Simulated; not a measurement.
# CaF2 (Fluorite): lattice thermal conductivity against temperature, fitted and tested on a withheld row

System: CaF2 (Fluorite), 1 Ca and 2 F in the cell, space group Fm-3m. Cell as run: a = 3.766, b = 3.766, c = 3.766 Å, angles 60.0, 60.0, 60.0°, 3 atoms. From the study “CaF2 (Fluorite, Fm-3m): lattice thermal conductivity”.

Method: DFT LDA, scalar-relativistic, plane waves, PAW. Settings shared by all rows: cutoff 420 eV, 8×8×8 k-mesh, fixed occupations, third order supercell 4×4×4, pair cutoff 4.762 Å, distances inside cutoff 5, atoms in the supercell 192, q-mesh of the transport sums 21×21×21, isotopes natural, dipole term asked on, 8×8×8 q-mesh. The program's warnings: phonon interpolation lacks quadrupole term, rigid motions undeclared and third order batch solves more supercells. A measured thermal conductivity near room temperature is 9.76 W/m/K (arXiv:1611.05481); the calculated 13.3 W/m/K differs by +36 %. The relaxed cell is 7 % smaller in volume than the database cell, which stiffens most phonons and usually raises κ; no run here tested that. Four-phonon, defect and boundary scattering, which are left out, would lower the calculated value; thermal expansion is left out too. The conductivities include the coherence part between close branches; the shares for grains, isotopes, branches and paths are of the relaxation-time populations alone.

Results; the value marked ? is withheld:

| temperature (K) | lattice thermal conductivity (W/m/K) |
| --- | --- |
| 100 | 51.01 |
| 150 | 28.07 |
| 200 | 20.16 |
| 300 | 13.32 |
| 400 | 10.09 |
| 500 | 8.19 |
| 600 | ? |
| 800 | 5.36 |

**Question.** What lattice thermal conductivity should the row at temperature = 600 K hold? Fit a suitable law to the other rows.

**Law.** When phonons scatter mainly on other phonons, their number grows with T and κ falls roughly as 1/T at high temperature, a straight line of ln κ against ln T. Only rows from 300 K up are used. In symbols, ln κ = c0 + c1 ln T, with lattice thermal conductivity in W/m/K.

**Fit.** Least squares on 4 rows: the means are 6.14863 for ln T and 2.17068 for ln κ; the sums about the means are Sxx = 0.514179 and Sxy = -0.476339. So c1 = Sxy/Sxx = -0.92641 and c0 = 2.17068 − c1 × 6.14863 = 7.8668.

```csv
temperature (K),ln T,ln κ,computed,fit,computed − fit
300,5.7038,2.5893,13.32,13.233,0.087
400,5.9915,2.3115,10.09,10.137,-0.047
500,6.2146,2.1029,8.19,8.244,-0.054
800,6.6846,1.6790,5.36,5.334,0.026
```

The exponent is c1 = -0.926, against −1 for the simple law.

**Prediction.** At temperature = 600 K, ln T = 6.3969, the fit gives ln κ = 1.9406, so the law predicts 6.963 W/m/K. The computed value is 6.92 W/m/K, 0.043 below the prediction (0.6 % of it). The row lies between fitted rows, so this is an interpolation.

Run time: 9.3 min on 1 × NVIDIA GB200 with 18 threads of Arm Neoverse V2, shared host (finite-displacement phonons and thermal conductivity, LDA, CaF2, 3 atoms in the unit cell, k-mesh 8×8×8, cutoff 420 eV, q-mesh 8×8×8, third-order supercell 4×4×4, dense mesh 21×21×21).

[Logs are printed without paths, hosts, clocks, repeated set-up lines and the standing remarks that a program may print on its own settings, such as how far it seeks lower states.]

[Hosts, paths, dates, database ids (printed as entryN), source tags and the programs' standing remarks are cut or masked in the printed files.]

[A step with changed settings may run another functional than the one named; its input shows which.]
